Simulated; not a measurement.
# The GaAs/GaP superlattice along [001]: levels across the interface, part 3 of 3

Wanted: how the levels line up in the GaAs/GaP superlattice along [001].

DFT, LDA, plane-wave PAW, default files, scalar-relativistic.

So far: Set-up; Relaxation; Layer-resolved bands, DOS and potential.

## 3. Layer-resolved bands, DOS and potential (continued)

Share of each shell in the spectrum's area (%), by photon energy:

| shell | 21.2 eV | 150 eV | 1486.7 eV | 2984.3 eV | 5414.7 eV |
| --- | --- | --- | --- | --- | --- |
| Ga 4s | 0.2 | 0.5 | 4.1 | 10.2 | 18.8 |
| Ga 4p | 17.2 | 0.3 | 2.4 | 3.9 | 4.5 |
| Ga 3d | 0.0 | 95.5 | 78.9 | 58.1 | 35.4 |
| As 4s | 0.1 | 0.5 | 4.2 | 10.7 | 20.1 |
| As 4p | 62.3 | 0.5 | 5.6 | 9.5 | 11.4 |
| P 3s | 1.1 | 0.8 | 3.2 | 6.0 | 8.6 |
| P 3p | 19.1 | 1.9 | 1.6 | 1.5 | 1.2 |

Cross sections used, in Mb an electron:

| shell | 21.2 eV | 150 eV | 1486.7 eV | 2984.3 eV | 5414.7 eV |
| --- | --- | --- | --- | --- | --- |
| Ga 4s | 0.0091 | 0.022 | 5.8e-4 | 1.5e-4 | 4.1e-5 |
| Ga 4p | 0.35 | 0.0076 | 2.1e-4 | 3.6e-5 | 6.6e-6 |
| Ga 3d | - | 0.57 | 0.0015 | 1.2e-4 | 1.1e-5 |
| As 4s | 0.0061 | 0.034 | 9.1e-4 | 2.4e-4 | 6.7e-5 |
| As 4p | 1.3 | 0.017 | 5.2e-4 | 9.4e-5 | 1.8e-5 |
| P 3s | 0.075 | 0.054 | 7.5e-4 | 1.4e-4 | 3.1e-5 |
| P 3p | 0.40 | 0.052 | 1.6e-4 | 1.6e-5 | 2.0e-6 |

Regions along c: GaAs middle from 3.0 to 7.1 Å, GaP middle from 14.1 to 18.1 Å.

States with weight above 0.08 nearest the zero at M of the zone, within the window kept, -7.3 to 3.6 eV (levels that the program groups as degenerate share a row):

| E (eV) | weight, total | weight, GaAs middle | weight, GaP middle |
| --- | --- | --- | --- |
| -2.96 | 2.00 | 0.47 | 0.26 |
| 1.20 | 2.00 | 0.37 | 0.35 |
| 1.43 | 1.00 | 0.15 | 0.16 |
| 1.43 | 1.00 | 0.21 | 0.21 |
| 2.33 | 2.00 | 0.33 | 0.21 |
| 2.35 | 2.00 | 0.39 | 0.54 |
| 2.58 | 1.00 | 0.12 | 0.12 |
| 2.58 | 1.00 | 0.28 | 0.26 |
| 2.58 | 1.00 | 0.06 | 0.06 |
| 2.58 | 1.00 | 0.29 | 0.28 |

States with weight above 0.08 nearest the zero at Γ of the zone, within the window kept, -7.3 to 3.6 eV (levels that the program groups as degenerate share a row):

| E (eV) | weight, total | weight, GaAs middle | weight, GaP middle |
| --- | --- | --- | --- |
| -1.79 | 2.00 | 0.31 | 0.30 |
| -0.84 | 2.00 | 0.34 | 0.70 |
| -0.72 | 2.00 | 0.28 | 0.11 |
| -0.18 | 1.00 | 0.18 | 0.18 |
| 0.00 | 2.00 | 0.60 | 0.15 |
| 1.10 | 1.00 | 0.17 | 0.20 |
| 1.11 | 1.00 | 0.00 | 0.45 |
| 1.15 | 1.00 | 0.05 | 0.38 |
| 1.39 | 1.00 | 0.15 | 0.07 |
| 1.62 | 1.00 | 0.08 | 0.06 |

The largest force component on a free atom is 0.003 eV/Å, so the atoms are at rest for these settings too.

## 4. An end member: GaAs

System of this step: GaAs. Symmetry: I-4m2, No. 119, tetragonal system. Conventional cell: a = 3.854 Å, b = 3.854 Å, c = 5.732 Å, α = 90.00°, β = 90.00°, γ = 90.00°. Nearest to Ga lie 4 As at 2.40 Å. As has 4 Ga at 2.40 Å nearest. Farther neighbours are not listed.

The pure end member fixes one end of the scale.

input.yaml

```yaml
crystal:
  lattice:
    - [3.8540855109, 0.0, 0.0]
    - [0.0, 3.8540855109, 0.0]
    - [0.0, 0.0, 5.7316918994]
  atoms:
    - { symbol: Ga, position: [0.0, 0.0, 0.0] }
    - { symbol: As, position: [0.5, 0.0, 0.25] }
    - { symbol: Ga, position: [0.5, 0.5, 0.5] }
    - { symbol: As, position: [0.0, 0.5, 0.75] }
kpoints:
  mp_grid: { grid: [8, 8, 6] }
scf:
  occupations: { method: fermi_dirac, width: 0.02 }
  n_extra_bands: 8
hamiltonian:
  xc: lda
  pseudopotentials: { kind: paw }
output:
  forces: true
  stress: true
  write_potential: true
  volumetric_format: []
  dos:
    projected: true
    de: 0.05
    e_range: [-30, 12]
    nscf_kmesh: { grid: [12, 12, 8] }
```

On the command line:

```console
dft run input.yaml --threads 3 --pin off --max-ram 8192MiB --backend cpu --events-out ev --progress --plain --runs-dir out
```

Numbers of over 12 decimals in the logs are rounded to 6 here.

Output:

```text
[...]
Crystal: 4 atoms, lattice volume = 85.138 Å³
Basis set: ecut = 420 eV, 1691 PW (Γ)
Bands: 36, of which v1, the nominal top of the filled ones, is band 28 counted from 1 (27 counted from 0)
Symmetry: 16 space group operations
[...]
k-points: 60 of 384 (time reversal used)
[...]
SCF iter   1: F=—  HF=-16962.543364 eV  |F-HF|=—  |Δ(HF+E_count)|=         —  Δρ=5.15e-3  dr2=1.30e-2  ethr=1.77e-3  ⟨swp⟩=6.2  Hψ=8094  notcnv=0
[...]
SCF iter   7: F=-16962.537708 eV  HF=-16962.537708 eV  |F-HF|=1.21e-8  |Δ(HF+E_count)|=   6.10e-8  Δρ=3.79e-6  dr2=9.31e-9  ethr=1.79e-10  ⟨swp⟩=11.7  Hψ=14965  notcnv=0
SCF 1 converged in 7 iterations: F = -16962.537708 eV  dr2 = 9.31e-9
[...]
SCF converged after 7 iterations
Free energy (F): -16962.537708 eV
[...]
Internal energy: -16962.537708 eV  (E = F + TS)
E sigma→0 (E₀):  -16962.537708 eV
Fermi energy:    9.123863 eV
[...]
--- Stress (GPa, compression-positive) ---
        3.768682       0.000000       0.000000
        0.000000       3.768682       0.000000
       -0.000000       0.000000       0.128770
  P = ⅓ Tr σ = 2.5554 GPa (25.554 kbar)
--- Band table (eV; the first three rows and the last of 60) ---
  k-point 0: bands = [... 24 lower, 6.0505, 8.4834, 8.8117, 8.8117, 9.4192, 10.1776, 10.5595, 12.3763, ... 4 higher]
  k-point 1: bands = [... 24 lower, 6.1664, 7.2946, 8.4557, 8.4557, 10.2052, 10.5743, 10.8014, 12.1543, ... 4 higher]
  k-point 2: bands = [... 24 lower, 6.5077, 6.5077, 7.7464, 7.7464, 10.4056, 11.3715, 11.4212, 11.8393, ... 4 higher]
  k-point 59: bands = [... 24 lower, 4.8637, 4.8637, 5.0667, 5.0667, 13.0609, 13.0609, 13.1075, 13.1075, ... 4 higher]
```

Elapsed: 13 s, on 3 threads of Intel Xeon at 2.80GHz (Skylake/Cascade Lake), shared host; peak memory 0.53 GiB; 33 s of CPU time.

This step gave:

* free energy: -16962.5377 eV
* Fermi energy: 9.124 eV
* symmetry operations: 16
* pressure: 2.555 GPa
* gap on the k-mesh: 0.6074 eV
* share of occupied states in no projected shell: 0.002 of the occupied states in the window

The DOS has structure finer than the step of the table below, so its rows give means over 1 eV, whole bins alone (the curve runs from -16.8 to 5.14 eV). Peaks (eV: height): total -15.1: 153; As 4p -6.9: 2.23, -4.1: 1.46, -2.2: 1.80, 2.2: 0.878; Ga 4p -3.0: 0.934, 2.2: 1.09, 4.3: 1.89, 4.8: 1.25; As 4s -15.3: 1.23, -10.8: 1.84, 2.1: 0.397; Ga 4s -11.4: 0.355, -6.9: 2.22, 2.2: 0.749.

The DOS by E, zero at the valence-band maximum; means over each step; values in states/eV/cell:

| E (eV) | total | As 4p | Ga 4p | As 4s | Ga 4s | Ga 3d | As 3d |
| --- | --- | --- | --- | --- | --- | --- | --- |
| -16 | 0 | 0 | 0 | 0 | 0 | 0 | 0 |
| -15 | 20.0 | 0.0749 | 0.0288 | 0.143 | 0.00799 | 19.7 | 7.8e-4 |
| -14 | 0 | 0 | 0 | 0 | 0 | 0 | 0 |
| -13 | 0.373 | 0.0122 | 0.0515 | 0.190 | 0.110 | 0.00722 | 4.2e-6 |
| -12 | 1.18 | 0.0492 | 0.244 | 0.617 | 0.226 | 0.0416 | 5.6e-5 |
| -11 | 2.39 | 0.0523 | 0.551 | 1.46 | 0.207 | 0.107 | 1.6e-4 |
| -10 | 0.0567 | 2.6e-4 | 0.0142 | 0.0386 | 8.1e-4 | 0.00269 | 3.7e-6 |
| -9 | 0 | 0 | 0 | 0 | 0 | 0 | 0 |
| -8 | 5.7e-4 | 2.7e-4 | 0 | 0 | 3.0e-4 | 0 | 1.9e-7 |
| -7 | 2.04 | 0.890 | 0.157 | 0.0878 | 0.886 | 0.00626 | 7.5e-4 |
| -6 | 1.03 | 0.446 | 0.101 | 0.114 | 0.352 | 0.00683 | 3.2e-4 |
| -5 | 0.493 | 0.223 | 0.0543 | 0.0736 | 0.135 | 0.00432 | 1.4e-4 |
| -4 | 1.80 | 1.01 | 0.588 | 0.0638 | 0.112 | 0.00965 | 4.2e-4 |
| -3 | 2.63 | 1.59 | 0.855 | 0.0556 | 0.105 | 0.0134 | 7.2e-4 |
| -2 | 2.59 | 1.71 | 0.764 | 0.0316 | 0.0584 | 0.0169 | 7.1e-4 |
| -1 | 1.31 | 0.946 | 0.318 | 0.00998 | 0.0176 | 0.0112 | 3.3e-4 |
| 0 | 0.113 | 0.0915 | 0.0187 | 3.5e-4 | 5.5e-4 | 0.00125 | 2.2e-5 |
| 1 | 0.260 | 0.0429 | 0.0962 | 0.0440 | 0.0581 | 6.8e-4 | 1.3e-4 |
| 2 | 2.43 | 0.590 | 0.786 | 0.305 | 0.537 | 0.00586 | 0.00105 |
| 3 | 2.02 | 0.551 | 0.648 | 0.208 | 0.376 | 0.00393 | 7.4e-4 |
| 4 | 2.58 | 0.616 | 1.26 | 0.128 | 0.199 | 0.00425 | 0.00131 |

Simulated valence spectra by photon energy, shown to 13 eV, since a deeper line would dwarf them at some energies; the 100 % can be that line's tail at the edge; this run's widths, added to any smearing of the DOS itself: Gaussian 0.6 eV, Lorentzian 0.05 eV plus 0.08 an eV of depth. The intensity by binding energy, zero at the valence-band maximum; values in % of the maximum within 13 eV:

| binding energy (eV) | 21.2 eV | 60 eV | 1486.7 eV | 8047.8 eV |
| --- | --- | --- | --- | --- |
| -1 | 1.31 | 1.94 | 2.66 | 1.16 |
| 0 | 7.44 | 2.94 | 7.07 | 3.72 |
| 1 | 56.1 | 9.24 | 41.0 | 24.0 |
| 2 | 97.5 | 14.8 | 72.0 | 44.2 |
| 3 | 91.0 | 15.0 | 71.2 | 46.8 |
| 4 | 59.4 | 12.4 | 51.7 | 36.8 |
| 5 | 19.1 | 9.22 | 27.3 | 25.2 |
| 6 | 27.3 | 13.4 | 43.0 | 43.9 |
| 7 | 37.6 | 17.8 | 59.0 | 61.2 |
| 8 | 5.76 | 11.0 | 17.5 | 12.8 |
| 9 | 2.13 | 13.9 | 17.9 | 11.6 |
| 10 | 2.48 | 23.4 | 36.6 | 33.4 |
| 11 | 4.74 | 45.7 | 88.5 | 98.3 |
| 12 | - | 58.3 | 84.1 | 70.4 |

From the valence-band maximum. Planar mean, electrostatic potential against z:

| z (Å) | planar mean, electrostatic potential (eV) |
| --- | --- |
| 0.00 | -3.01 |
| 0.14 | -2.98 |
| 0.29 | -2.90 |
| 0.43 | -2.84 |
| 0.57 | -2.92 |
| 0.72 | -2.92 |
| 0.86 | -2.58 |
| 1.00 | -1.98 |
| 1.15 | -1.34 |
| 1.29 | -0.814 |
| 1.58 | -0.814 |
| 1.72 | -1.34 |
| 1.86 | -1.98 |
| 2.01 | -2.58 |
| 2.15 | -2.92 |
| 2.29 | -2.92 |
| 2.44 | -2.84 |
| 2.58 | -2.90 |
| 2.72 | -2.98 |
| 2.87 | -3.01 |
| 3.01 | -2.98 |
| 3.15 | -2.90 |
| 3.30 | -2.84 |
| 3.44 | -2.92 |
| 3.58 | -2.92 |
| 3.73 | -2.58 |
| 3.87 | -1.98 |
| 4.01 | -1.34 |
| 4.30 | -0.609 |
| 4.44 | -0.814 |
| 4.59 | -1.34 |
| 4.73 | -1.98 |
| 4.87 | -2.58 |
| 5.02 | -2.92 |
| 5.16 | -2.92 |
| 5.30 | -2.84 |
| 5.45 | -2.90 |
| 5.59 | -2.98 |

Recipe: projected DOS times atomic cross section and asymmetry factor (linear light, 54.7° from the polarisation), occupied states only, Fermi edge at 300 K, a Lorentzian width of 0.05 eV growing by 0.08 eV per eV of binding energy, and a resolution of 0.6 eV. Curves are cut 10 eV under the photon energy, above any shell that the free atom's threshold puts out of reach, or at the lower edge of the window: 11.2 eV at 21.2 eV, 16.8 eV at 60 eV, 16.8 eV at 1486.7 eV and 16.8 eV at 8047.8 eV. Matrix elements of the solid and inelastic losses aren't modelled, nor non-dipole terms, which matter above 3 keV.

How the area divides among the shells (%):

| shell | 21.2 eV | 60 eV | 1486.7 eV | 8047.8 eV |
| --- | --- | --- | --- | --- |
| Ga 4s | 0.2 | 0.9 | 3.4 | 18.0 |
| Ga 4p | 11.5 | 0.3 | 2.1 | 3.6 |
| Ga 3d | 0.0 | 95.7 | 77.6 | 21.1 |
| As 4s | 0.1 | 1.6 | 7.0 | 38.6 |
| As 4p | 88.2 | 1.5 | 9.9 | 18.7 |

## 5. An end member: GaP

System of this step: GaP. It takes space group I-4m2 (No. 119, tetragonal). The conventional cell has a = 3.854 Å, b = 3.854 Å, c = 5.332 Å, α = 90.00°, β = 90.00°, γ = 90.00°. Ga has 4 P at 2.34 Å nearest. Nearest to P lie 4 Ga at 2.34 Å. Farther neighbours are not listed.

The pure end member fixes one end of the scale.

input.yaml, the sections that differ from step 4:

```yaml
crystal:
  lattice:
    - [3.8540855109, 0.0, 0.0]
    - [0.0, 3.8540855109, 0.0]
    - [0.0, 0.0, 5.3316748434]
  atoms:
    - { symbol: Ga, position: [0.0, 0.0, 0.0] }
    - { symbol: P, position: [0.5, 0.0, 0.25] }
    - { symbol: Ga, position: [0.5, 0.5, 0.5] }
    - { symbol: P, position: [0.0, 0.5, 0.75] }
# kpoints, scf, hamiltonian, output: as in step 4
```

Output:

```text
[...]
Crystal: 4 atoms, lattice volume = 79.197 Å³
Basis set: ecut = 420 eV, 1521 PW (Γ)
Bands: 26, of which v1, the nominal top of the filled ones, is band 18 counted from 1 (17 counted from 0)
Symmetry: 16 space group operations
[...]
k-points: 60 of 384 (time reversal used)
[...]
SCF iter   1: F=—  HF=-8867.539372 eV  |F-HF|=—  |Δ(HF+E_count)|=         —  Δρ=6.51e-3  dr2=3.30e-2  ethr=1.77e-3  ⟨swp⟩=7.3  Hψ=8151  notcnv=0
[...]
SCF iter   7: F=-8867.526522 eV  HF=-8867.526522 eV  |F-HF|=4.13e-9  |Δ(HF+E_count)|=   8.69e-8  Δρ=3.08e-6  dr2=5.38e-9  ethr=2.78e-10  ⟨swp⟩=14.3  Hψ=11095  notcnv=0
SCF 1 converged in 7 iterations: F = -8867.526522 eV  dr2 = 5.38e-9
[...]
SCF converged after 7 iterations
Free energy (F): -8867.526522 eV
[...]
Internal energy: -8867.526522 eV  (E = F + TS)
E sigma→0 (E₀):  -8867.526522 eV
Fermi energy:    7.792013 eV
[...]
--- Stress (GPa, compression-positive) ---
       -1.497183       0.000000      -0.000000
        0.000000      -1.497183       0.000000
        0.000000       0.000000       0.127470
  P = ⅓ Tr σ = -0.9556 GPa (-9.556 kbar)
--- Band table (eV; the first three rows and the last of 60) ---
  k-point 0: bands = [... 14 lower, 4.2332, 7.0804, 7.0804, 7.2027, 8.4737, 8.6383, 8.9096, 10.8736, ... 4 higher]
  k-point 1: bands = [... 14 lower, 4.3563, 6.2968, 6.7293, 6.7293, 8.3953, 9.0534, 9.7340, 10.5476, ... 4 higher]
  k-point 2: bands = [... 14 lower, 4.7176, 4.8907, 6.0097, 6.0097, 8.5687, 9.6779, 9.8502, 10.9039, ... 4 higher]
  k-point 59: bands = [... 14 lower, 3.3957, 3.3957, 3.5346, 3.5346, 11.8567, 11.8567, 12.1403, 12.1403, ... 4 higher]
```

Run time: 9.2 s. Hardware: 3 threads; peak memory 0.45 GiB; 24 s of CPU time.

Numbers from this step:

| Property | Result |
| --- | --- |
| free energy | -8867.5265 eV |
| Fermi energy | 7.792 eV |
| pressure | -0.9556 GPa |
| gap on the k-mesh | 1.193 eV |
| share of occupied states in no projected shell | 0.0026 of the occupied states in the window |

From the valence-band maximum. The planar mean, electrostatic potential by z:

| z (Å) | planar mean, electrostatic potential (eV) |
| --- | --- |
| 0.00 | -2.70 |
| 0.15 | -2.69 |
| 0.30 | -2.66 |
| 0.44 | -2.65 |
| 0.59 | -2.85 |
| 0.74 | -3.42 |
| 0.89 | -4.27 |
| 1.04 | -5.22 |
| 1.18 | -5.95 |
| 1.33 | -6.20 |
| 1.48 | -5.95 |
| 1.63 | -5.22 |
| 1.78 | -4.27 |
| 1.93 | -3.42 |
| 2.07 | -2.85 |
| 2.22 | -2.65 |
| 2.37 | -2.66 |
| 2.52 | -2.69 |
| 2.67 | -2.70 |
| 2.81 | -2.69 |
| 2.96 | -2.66 |
| 3.11 | -2.65 |
| 3.26 | -2.85 |
| 3.41 | -3.42 |
| 3.55 | -4.27 |
| 3.70 | -5.22 |
| 3.85 | -5.95 |
| 4.00 | -6.20 |
| 4.15 | -5.95 |
| 4.29 | -5.22 |
| 4.44 | -4.27 |
| 4.59 | -3.42 |
| 4.74 | -2.85 |
| 4.89 | -2.65 |
| 5.04 | -2.66 |
| 5.18 | -2.69 |

Recipe: projected DOS times atomic cross section and asymmetry factor (unpolarised light, 54.7° from the beam), occupied states only, Fermi edge at 300 K, a Lorentzian width of 0.2 eV growing by 0 eV per eV of binding energy, and a resolution of 0.15 eV. Curves are cut 10 eV under the photon energy, above any shell that the free atom's threshold puts out of reach, or at the lower edge of the window: 11.2 eV at 21.2 eV, 16.4 eV at 150 eV, 16.4 eV at 1486.7 eV, 16.4 eV at 2984.3 eV and 16.4 eV at 8047.8 eV. Matrix elements of the solid and inelastic losses aren't modelled, nor non-dipole terms, which matter above 3 keV.

How the area divides among the shells (%):

| shell | 21.2 eV | 150 eV | 1486.7 eV | 2984.3 eV | 8047.8 eV |
| --- | --- | --- | --- | --- | --- |
| Ga 4s | 0.4 | 0.4 | 3.6 | 9.7 | 30.4 |
| Ga 4p | 29.7 | 0.2 | 2.4 | 4.2 | 6.3 |
| Ga 3d | 0.0 | 95.0 | 85.0 | 70.9 | 36.7 |
| P 3s | 3.6 | 1.2 | 5.7 | 11.5 | 23.6 |
| P 3p | 66.3 | 3.1 | 3.3 | 3.6 | 3.0 |

## 6. Outcome

* valence top of GaP above that of GaAs: -0.40 eV (mean potential over one period in the middle of each side, tied to the strained bulks)
* gaps of the strained bulks: GaAs 0.61 eV, GaP 1.19 eV

**Reading.** The valence top of GaP above that of GaAs comes to -0.40 eV. Step by step: the mean potential in the middle of the GaAs side and of the GaP side, each less its bulk's mean potential counted from that bulk's valence top, puts the two valence tops at +0.18 and -0.22 eV on the superlattice's scale. A full set of core levels wasn't obtained in this session. At 21.2 eV the valence spectrum has its highest listed peaks within 10.8 eV at 2.0 eV (As 4p), 2.6 eV (As 4p) and 6.6 eV (As 4p). At 1486.7 eV the valence spectrum has its highest listed peaks within 13 eV at 2.0 eV (As 4p), 2.7 eV (mixed, As 4p leading), 6.7 eV (mixed, Ga 4s leading) and 10.9 eV (mixed, As 4s leading), and the deeper Ga 3d line at 14.9 eV is higher still (without the spin–orbit splitting that a measurement shows). The shell named is the one with most of the intensity, cross sections included, not always the one with most states there. In the main run, from 1486.7 eV towards hard X-rays the As 4s share grows by 16 points, as its cross section falls more slowly with photon energy than those of the shells it gains on. Semilocal functionals put filled localised shells such as Ga 3d too near the top of the filled states. The offset carries the semilocal error of both valence tops and lacks spin–orbit coupling, and each side is only a few planes thick. Semilocal gaps are too small as a rule.

[Logs are printed without paths, hosts, clocks, repeated set-up lines and the standing remarks that a program may print on its own settings, such as how far it seeks lower states.]

[Hosts, paths, dates, database ids (printed as entryN), source tags and the programs' standing remarks are cut or masked in the printed files.]

[Maps of the electrostatic potential energy from the program leave out the sawtooth potential of an applied field or a dipole correction, so their vacuum need not be flat; work functions include it.]
